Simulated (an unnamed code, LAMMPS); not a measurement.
## Glassy CaAl2Si2O8 (130 atoms): from LDA to hybrid functionals

Wanted: a ladder of functionals for glassy CaAl2Si2O8 (130 atoms) at one geometry.

Calculated with the unnamed code; Kohn-Sham DFT, PBE, PAW (set soft_2), plane waves.

**Experiments to compare with.** A Ca0.25Al0.5Si0.5O2 glass plate was measured by high-energy x-ray diffraction at 20 K and the Si-O distance was fitted in the PDF (“Polyhedral units and network connectivity in calcium aluminosilicate glasses from high-energy x-ray diffraction”, 2000, arxiv:cond-mat/0007490): nearest Si–O distance 1.6 Å; number of O about Si 3.85; nearest Al–O distance 1.75 Å; number of O about Al 4; nearest Ca–O distance 2.36 Å (by high-energy XRD, Gaussian fit to PDF); number of O about Ca 5.2 (by high-energy XRD, Gaussian fit to PDF).

## 1. The structure

The cell holds 130 atoms: 20 Al, 10 Ca, 80 O and 20 Si. Cell: a = 11.949 Å, b = 11.949 Å, c = 11.949 Å, α = 90.0°, β = 90.0°, γ = 90.0°. 130 atoms (20 Al, 10 Ca, 80 O, 20 Si) placed at random at 2.71 g/cm³, melted at 4500 K for 20 ps at fixed volume with the Morse and Coulomb pair potential with partial charges (Pedone, Malavasi, Menziani, Cormack and Segre, J. Phys. Chem. B 110, 11780 (2006)). Quenched from 4500 K to 300 K at 10 K/ps and fixed volume, held 5 ps.

Limits known from the start: The quench rate of 10 K/ps far exceeds what a furnace or splat quench reaches, so expect more defects and frozen-in strain than in a real sample. The starting topology of bonds comes from the classical model, and needn't be the one that DFT or experiment would give. Sampling is at Γ alone, for a cell whose shortest periodic width is 12 Å.

## 2. The classical run that made the cell

A classical potential makes the cell.

This step: classical MD, Morse and Coulomb pair potential with partial charges (Pedone, Malavasi, Menziani, Cormack and Segre, J. Phys. Chem. B 110, 11780 (2006)) (LAMMPS 22 Jul 2025 - Update 4).

Contents of in.lmp:

```
# melt-quench of Al20Ca10O80Si20
units metal
atom_style charge
boundary p p p
region box block 0 11.9487 0 11.9487 0 11.9487
create_box 4 box
mass 1 26.9815   # Al
mass 2 40.0780   # Ca
mass 3 15.9990   # O
mass 4 28.0850   # Si
create_atoms 1 random 20 373186 NULL overlap 1.5 maxtry 2000
create_atoms 2 random 10 373193 NULL overlap 1.5 maxtry 2000
create_atoms 3 random 80 373200 NULL overlap 1.5 maxtry 2000
create_atoms 4 random 20 373207 NULL overlap 1.5 maxtry 2000
pair_style hybrid/overlay pedone 5.5 coul/long 8.0
pair_coeff * * coul/long
pair_coeff 1 3 pedone 0.361581 1.900442 2.164818 0.9   # Al-O
pair_coeff 2 3 pedone 0.030211 2.241334 2.923245 5   # Ca-O
pair_coeff 3 3 pedone 0.042395 1.379316 3.618701 22   # O-O
pair_coeff 3 4 pedone 0.340554 2.006700 2.100000 1   # Si-O
set type 1 charge 1.8
set type 2 charge 1.2
set type 3 charge -1.2
set type 4 charge 2.4
kspace_style pppm 1.0e-4
neigh_modify delay 0 every 1 check yes
thermo_style custom step time temp pe press density
thermo_modify norm yes
timestep 0.002
thermo 100
min_style cg
minimize 1e-4 1e-4 200 2000
reset_timestep 0
velocity all create 4500 373187 mom yes dist gaussian
# [... 11 lines left out ...]
fix md all nvt temp 4500 300 0.2
run 210000 post no
unfix md
thermo 1250
fix md all nvt temp 300 300 0.2
run 2500 post no
unfix md
write_dump all custom glass.dump id type xs ys zs modify sort id
```

Command:

```bash
$ lmp -in in.lmp -log none -nocite
```

Numbers of over 12 decimals in the logs are rounded to 6 here.

Output:

```text
LAMMPS (22 Jul 2025 - Update 4)
Created orthogonal box = (0 0 0) to (11.9487 11.9487 11.9487)
Created 20 atoms
Created 10 atoms
Created 80 atoms
Created 20 atoms
PPPM initialization ...
  G vector (1/distance) = 0.37386473
  grid = 12 12 12
  estimated relative force accuracy = 8.5561111e-05
   Step          Time           Temp          PotEng         Press         Density
         0   0              0             -2.3946838      691036.79      2.7080015
        88   0.176          0             -14.42071      -32131.576      2.7080015
88 steps with 130 atoms
Minimization stats:
  Stopping criterion = energy tolerance
  Energy initial, next-to-last, final =
     -2.39468378199795  -14.4195500677928  -14.4207102790567
  Force two-norm initial, final = 351.01896 2.1370959
  Iterations, force evaluations = 88 108
   Step          Time           Temp          PotEng         Press         Density
         0   0              4500          -14.42071       14849.611      2.7080015
       500   1              1951.8788     -14.158005     -31511.151      2.7080015
      1000   2              2138.2989     -14.170549      32746.384      2.7080015
1000 steps with 130 atoms
   Step          Time           Temp          PotEng         Press         Density
      1000   2              2138.2989     -14.170549      32746.384      2.7080015
      1666   3.332          4490.8683     -13.648478      7268.911       2.7080015
      3332   6.664          4916.0485     -13.692732      56817.034      2.7080015
      4998   9.996          3892.0206     -13.662113      8862.8129      2.7080015
      6664   13.328         4214.3592     -13.767952      15966.761      2.7080015
      8330   16.66          4500.3005     -13.778202      26898.341      2.7080015
      9996   19.992         3690.1093     -13.648463      63615.028      2.7080015
[... 1 line left out ...]
10000 steps with 130 atoms
   Step          Time           Temp          PotEng         Press         Density
[... 12 lines left out ...]
210000 steps with 130 atoms
   Step          Time           Temp          PotEng         Press         Density
    221000   442            270.80915     -14.495138     -22603.393      2.7080015
    221250   442.5          326.44069     -14.497603     -27489.235      2.7080015
    222500   445            316.39297     -14.496417     -27508.274      2.7080015
    223500   447            289.10231     -14.496783     -33226.568      2.7080015
2500 steps with 130 atoms
```

## 3. Plane-wave single point

This run is the reference for what follows, at a cutoff of 420 eV.

Contents of input.yaml:

```yaml
crystal:
  lattice:
    - [11.9487, 0.0, 0.0]
    - [0.0, 11.9487, 0.0]
    - [0.0, 0.0, 11.9487]
  atoms:
    - { symbol: Al, position: [0.03769, 0.61544, 0.9625] }
    - { symbol: Al, position: [0.75068, 0.79723, 0.44807] }
    - { symbol: Al, position: [0.26026, 0.70404, 0.64716] }
    - { symbol: Al, position: [0.38646, 0.34289, 0.31949] }
    - { symbol: Al, position: [0.03226, 0.08632, 0.86286] }
    - { symbol: Al, position: [0.03139, 0.67626, 0.72256] }
    - { symbol: Al, position: [0.9132, 0.61026, 0.2076] }
    - { symbol: Al, position: [0.26379, 0.44104, 0.71245] }
    - { symbol: Al, position: [0.97813, 0.68902, 0.45241] }
    - { symbol: Al, position: [0.31801, 0.24438, 0.57383] }
    - { symbol: Al, position: [0.05637, 0.36768, 0.84661] }
    - { symbol: Al, position: [0.12794, 0.48839, 0.5355] }
    - { symbol: Al, position: [0.05564, 0.7944, 0.10375] }
    - { symbol: Al, position: [0.91693, 0.48452, 0.63702] }
    - { symbol: Al, position: [0.47319, 0.69872, 0.97032] }
    - { symbol: Al, position: [0.79163, 0.14383, 0.34326] }
    - { symbol: Al, position: [0.95361, 0.89687, 0.60057] }
    - { symbol: Al, position: [0.93204, 0.84892, 0.86688] }
    - { symbol: Al, position: [0.32863, 0.85152, 0.12434] }
    - { symbol: Al, position: [0.75589, 0.95626, 0.96501] }
    - { symbol: Ca, position: [0.50382, 0.65566, 0.31904] }
    - { symbol: Ca, position: [0.74461, 0.6394, 0.82559] }
    - { symbol: Ca, position: [0.06907, 0.00162, 0.3099] }
    - { symbol: Ca, position: [0.57405, 0.90684, 0.14813] }
    - { symbol: Ca, position: [0.54487, 0.43391, 0.01905] }
    - { symbol: Ca, position: [0.24104, 0.85523, 0.8818] }
    - { symbol: Ca, position: [0.38955, 0.02905, 0.28791] }
    - { symbol: Ca, position: [0.36304, 0.96324, 0.61338] }
    - { symbol: Ca, position: [0.58094, 0.27875, 0.52604] }
    - { symbol: Ca, position: [0.74017, 0.44055, 0.30762] }
    - { symbol: O, position: [0.04779, 0.45901, 0.73074] }
    - { symbol: O, position: [0.42341, 0.23968, 0.67884] }
    [... 92 atom lines left out ...]
    - { symbol: Si, position: [0.55387, 0.99206, 0.83905] }
    - { symbol: Si, position: [0.26673, 0.54147, 0.05868] }
    - { symbol: Si, position: [0.7616, 0.23184, 0.00566] }
    - { symbol: Si, position: [0.61174, 0.00764, 0.48579] }
    - { symbol: Si, position: [0.30492, 0.31407, 0.94045] }
    - { symbol: Si, position: [0.95957, 0.37501, 0.08896] }
kpoints:
  mp_grid: { grid: [1, 1, 1] }
hamiltonian:
  xc: pbe
scf:
  occupations: { method: fixed }
output:
  forces: true
  stress: true
  populations: true
  dos:
    method: { smearing: { sigma: 0.08 } }
    de: 0.1
    projected: { site_lists: { Al: [Al], Ca: [Ca], O: [O], Si: [Si] } }
  eigenvalues: true
  write_density: true
  write_potential: true
  volumetric_format: npy
```

Command:

```bash
$ dft run input.yaml --threads 5 --pin off --max-ram 81920MiB --backend cuda --events-out ev --progress --plain --runs-dir out
```

Output:

```text
Engine: dft, x86_64-unknown-linux-gnu
Pseudopotentials: kind: paw
Pseudopotential: Al, paw, valence charge 3, recommended cutoff 420 eV (normal), Al.paw
Pseudopotential: Ca, paw, valence charge 10, recommended cutoff 420 eV (normal), Ca.paw
Pseudopotential: O, paw, valence charge 6, recommended cutoff 420 eV (normal), O.paw
Pseudopotential: Si, paw, valence charge 4, recommended cutoff 420 eV (normal), Si.paw
Functional definition: PBE
  parameter kappa = 0.804
  parameter beta = 0.066725
  exchange = pbe_x(kappa = kappa, mu = beta*pi^2/3)
  correlation = pbe_c(beta = beta)
device memory: the entry about to start is reckoned to put 5.0 GiB on a device that reports 43.0 GiB free
GPU FFT provider: cuFFT
GPU libraries: cuBLAS 13.8.2, cuFFT 12.4.0, cuSOLVER 12.3.4
Crystal: 130 atoms, lattice volume = 1705.933 Å³
Basis set: ecut = 420 eV, 33371 PW (Γ), exchange–correlation on 160×160×160 points (8 copies of the dense FFT grid, shifted against one another)
Bands: 490, of which v1, the nominal top of the filled ones, is band 360 counted from 1 (359 counted from 0)
Symmetry: 1 space group operations
Space group: P1 (ITA 1), of the structure as read, at distance tolerance 1.2e-4 Å
k-points: 1
Non-local potential: Al, projectors of the file, l = 0: 2, l = 1: 2, l = 2: 1
Non-local potential: Ca, projectors of the file, l = 0: 3, l = 1: 2, l = 2: 2
Non-local potential: O, projectors of the file, l = 0: 2, l = 1: 2, l = 2: 1
Non-local potential: Si, projectors of the file, l = 0: 2, l = 1: 2, l = 2: 2
PAW form: soft (Blöchl's): semilocal exchange-correlation on the pseudo side does not see the compensation charge
PAW one-centre angular grid: Al, 110 points (default); XC on 64 Gauss nodes
PAW one-centre angular grid: Ca, 110 points (default); XC on 64 Gauss nodes
PAW one-centre angular grid: O, 110 points (default); XC on 64 Gauss nodes
PAW one-centre angular grid: Si, 110 points (default); XC on 64 Gauss nodes
Initial density: superposition of atomic densities (neutral atoms: chi_scale 0, normalization atom), corrected by the library's trained network
Initial wavefunctions: pseudopotential atomic-orbital guess
GPU buffer pool allocated for 512000 grid points (all kernels)
GPU transforms: local potential and band sums: pruned to the plane-wave sphere, on 80×80×80
Functional: x = pbe(κ = 0.804, μ = 0.219515), c = pbe(β = 0.066725)
SCF iter   1: F=—  HF=-87193.078927 eV  |F-HF|=—  |Δ(HF+E_count)|=         —  Δρ=1.99e-3  dr2=8.30e-2  ethr=1.77e-3  ⟨swp⟩=6.0  Hψ=1758  notcnv=0  defer=128
preconditioner: auto → Resta (q_TF=auto, 2.363 Å⁻¹)  ε∞=3.3  [insulator: Δε(μ)=3.390 eV  Ē_g=15.681 eV  n_scr=388 (ndim 8)  ℏωp=23.8 eV  f_vac=0.091  ε∞_Penn≈3.3]
SCF iter   2: F=—  HF=-87193.100995 eV  |F-HF|=—  |Δ(HF+E_count)|=   2.21e-2  Δρ=1.06e-3  dr2=2.11e-2  ethr=1.15e-5  ⟨swp⟩=3.0  Hψ=915  notcnv=0  defer=128
SCF iter   3: F=—  HF=-87193.106137 eV  |F-HF|=—  |Δ(HF+E_count)|=   5.14e-3  Δρ=4.59e-4  dr2=5.57e-3  ethr=2.93e-6  ⟨swp⟩=2.0  Hψ=609  notcnv=0  defer=128
SCF iter   4: F=—  HF=-87193.107025 eV  |F-HF|=—  |Δ(HF+E_count)|=   8.88e-4  Δρ=1.65e-4  dr2=4.68e-4  ethr=7.74e-7  ⟨swp⟩=2.0  Hψ=620  notcnv=0  defer=128
SCF iter   5: F=—  HF=-87193.105684 eV  |F-HF|=—  |Δ(HF+E_count)|=   1.34e-3  Δρ=8.01e-5  dr2=1.13e-4  ethr=6.51e-8  ⟨swp⟩=2.0  Hψ=618  notcnv=0  defer=128
SCF iter   6: F=—  HF=-87193.106605 eV  |F-HF|=—  |Δ(HF+E_count)|=   9.20e-4  Δρ=4.80e-5  dr2=3.32e-5  ethr=1.57e-8  ⟨swp⟩=2.0  Hψ=752  notcnv=0  defer=128
SCF iter   7: F=—  HF=-87193.105934 eV  |F-HF|=—  |Δ(HF+E_count)|=   6.71e-4  Δρ=1.32e-5  dr2=2.55e-6  ethr=4.62e-9  ⟨swp⟩=3.0  Hψ=720  notcnv=0  defer=128
SCF iter   8: F=—  HF=-87193.105936 eV  |F-HF|=—  |Δ(HF+E_count)|=   1.99e-6  Δρ=8.95e-6  dr2=1.14e-6  ethr=3.55e-10  ⟨swp⟩=2.0  Hψ=670  notcnv=0  defer=128
SCF iter   9: F=-87193.105936 eV  HF=-87193.105936 eV  |F-HF|=1.91e-8  |Δ(HF+E_count)|=   5.68e-9  Δρ=2.20e-6  dr2=6.68e-8  ethr=1.39e-11  ⟨swp⟩=24.0  Hψ=5361  notcnv=0
SCF 1 converged in 9 iterations: F = -87193.105936 eV  dr2 = 6.68e-8
  greatest PAW one-centre occupation: 0.995 electrons in one spin orbital (limit 2), on the Ca atom at site 23 (counted from 0), in its partial waves of l = 0
SCF converged after 9 iterations
Free energy (F): -87193.105936 eV
Harris-Foulkes:  -87193.105936 eV  (|F-HF|=1.91e-8)
Internal energy: -87193.105936 eV  (E = F + TS)
E sigma→0 (E₀):  -87193.105936 eV
Fermi energy:    4.569639 eV
--- Per-component energies (eV) ---
  E_band       = -3360.606454
  E_kinetic    = 18462.852250
  E_local      = -45075.860521  (includes V_loc(G=0)·N_el)
  E_nonlocal   = 5165.917557
  E_hartree    = 16331.367349
  E_xc         = -9260.022573
  E_vxc        = -10870.462631  (∫ρ·V_xc dr)
  E_paw        = -40904.170978  (= ΣΔE_a)
  E_vpaw       = -3705.987182  (= ΣTr[D̂ρ^β])
  E_aug_tail   = 0.203312  (compensation charges beyond the density's cutoff)
  E_ewald      = -31913.392332
  E_smearing   = -0.000000  (= −TS)
  E_closure    = -0.000000  (closes the sum)
  Σ components = -87193.105936   (vs F -87193.105936, Δ=0.00e0)
--- Forces (eV/Å), atoms counted from 1 ---
  atom   1  Al    -1.51571685     0.12056475     0.38101208
  atom   2  Al     0.05748239     0.62705319     0.03588702
  atom   3  Al     2.75279560    -2.49359326    -3.46301270
  atom   4  Al    -0.63973351    -0.16916103     0.26851508
  atom   5  Al     0.71569495     1.89662121     1.47546643
  atom   6  Al    -0.06357012     0.77309788    -0.07382993
  atom   7  Al     0.16594985    -0.97978010    -1.33547890
  atom   8  Al     0.48502024     1.42835970    -0.73043985
  atom   9  Al     1.00660444     0.58486073    -0.31903111
  atom  10  Al    -1.39681788     0.42031152     0.36894408
  atom  11  Al     0.39123096    -0.54332353    -0.35440943
  atom  12  Al     0.75756339    -0.80432725     1.14747254
  atom  13  Al    -1.54138750    -0.69253086    -0.99305481
  atom  14  Al     1.37603369    -0.59329872     0.32025496
[...]
atom 129  Si    -1.04911868     1.43610910     1.05887800
  atom 130  Si    -0.23252580    -1.12745345    -1.64471132
  max |Σ_I F_I| component: 1.14e-4 eV/Å
--- Stress (GPa, compression-positive) ---
        4.043091       0.446704       0.194648
        0.446715       3.575130       0.157106
        0.194651       0.157099       4.431189
  P = ⅓ Tr σ = 4.0165 GPa (40.165 kbar)
--- Band table (eV) ---
  k-point 0: bands = ["-35.8866", "-35.7177", "-35.6897", "-35.4179", [... 474 levels ...], "13.6416", "13.6788", "13.7404", "13.7510", "13.8003", "13.8197", "13.8593", "13.9234", "13.9396", "13.9682", "14.0024", "14.0170"]
--- Löwdin populations: 130 sites ---
  site symbol       q [e]
     0     Al      1.6554
     1     Al      1.6574
     2     Al      1.7080
[...]
129     Si      2.2428
  spilling = 0.012008 (of n_electrons = 720.000000)
```

Elapsed: 4 s, on 1 × NVIDIA H100 80GB HBM3 with 5 threads of AMD EPYC 7R13 (Zen 3), shared host; peak memory 1.2 GiB; 5.8 s of CPU time.

The column dr2 measures how far the density is from self-consistency, as an energy; F and HF (Harris–Foulkes) agree once it is small.

That memory is the host's; the program planned up to 5 GiB on the GPU.

Read from the output:

```
free energy                                      : -87193.1059 eV
free energy per atom                             : -670.7162 eV/atom
SCF cycles                                       : 9
pressure                                         : 4.016 GPa
r.m.s. force component                           : 1.201 eV/Å
longest force                                    : 5.604 eV/Å
Fermi energy                                     : 4.57 eV
gap (highest filled to lowest empty level) : 3.312 eV
spilling of the projection                       : 0.01201
```

The r.m.s. force component of 1.2 eV/Å and the pressure of 4.0 GPa set the scale for the differences below.

[end of part 1 of 4]

[Logs are printed without paths, hosts, clocks, repeated set-up lines and the standing remarks that a program may print on its own settings, such as how far it seeks lower states.]

[Hosts, paths, dates, database ids (printed as entryN), source tags and the programs' standing remarks are cut or masked in the printed files.]
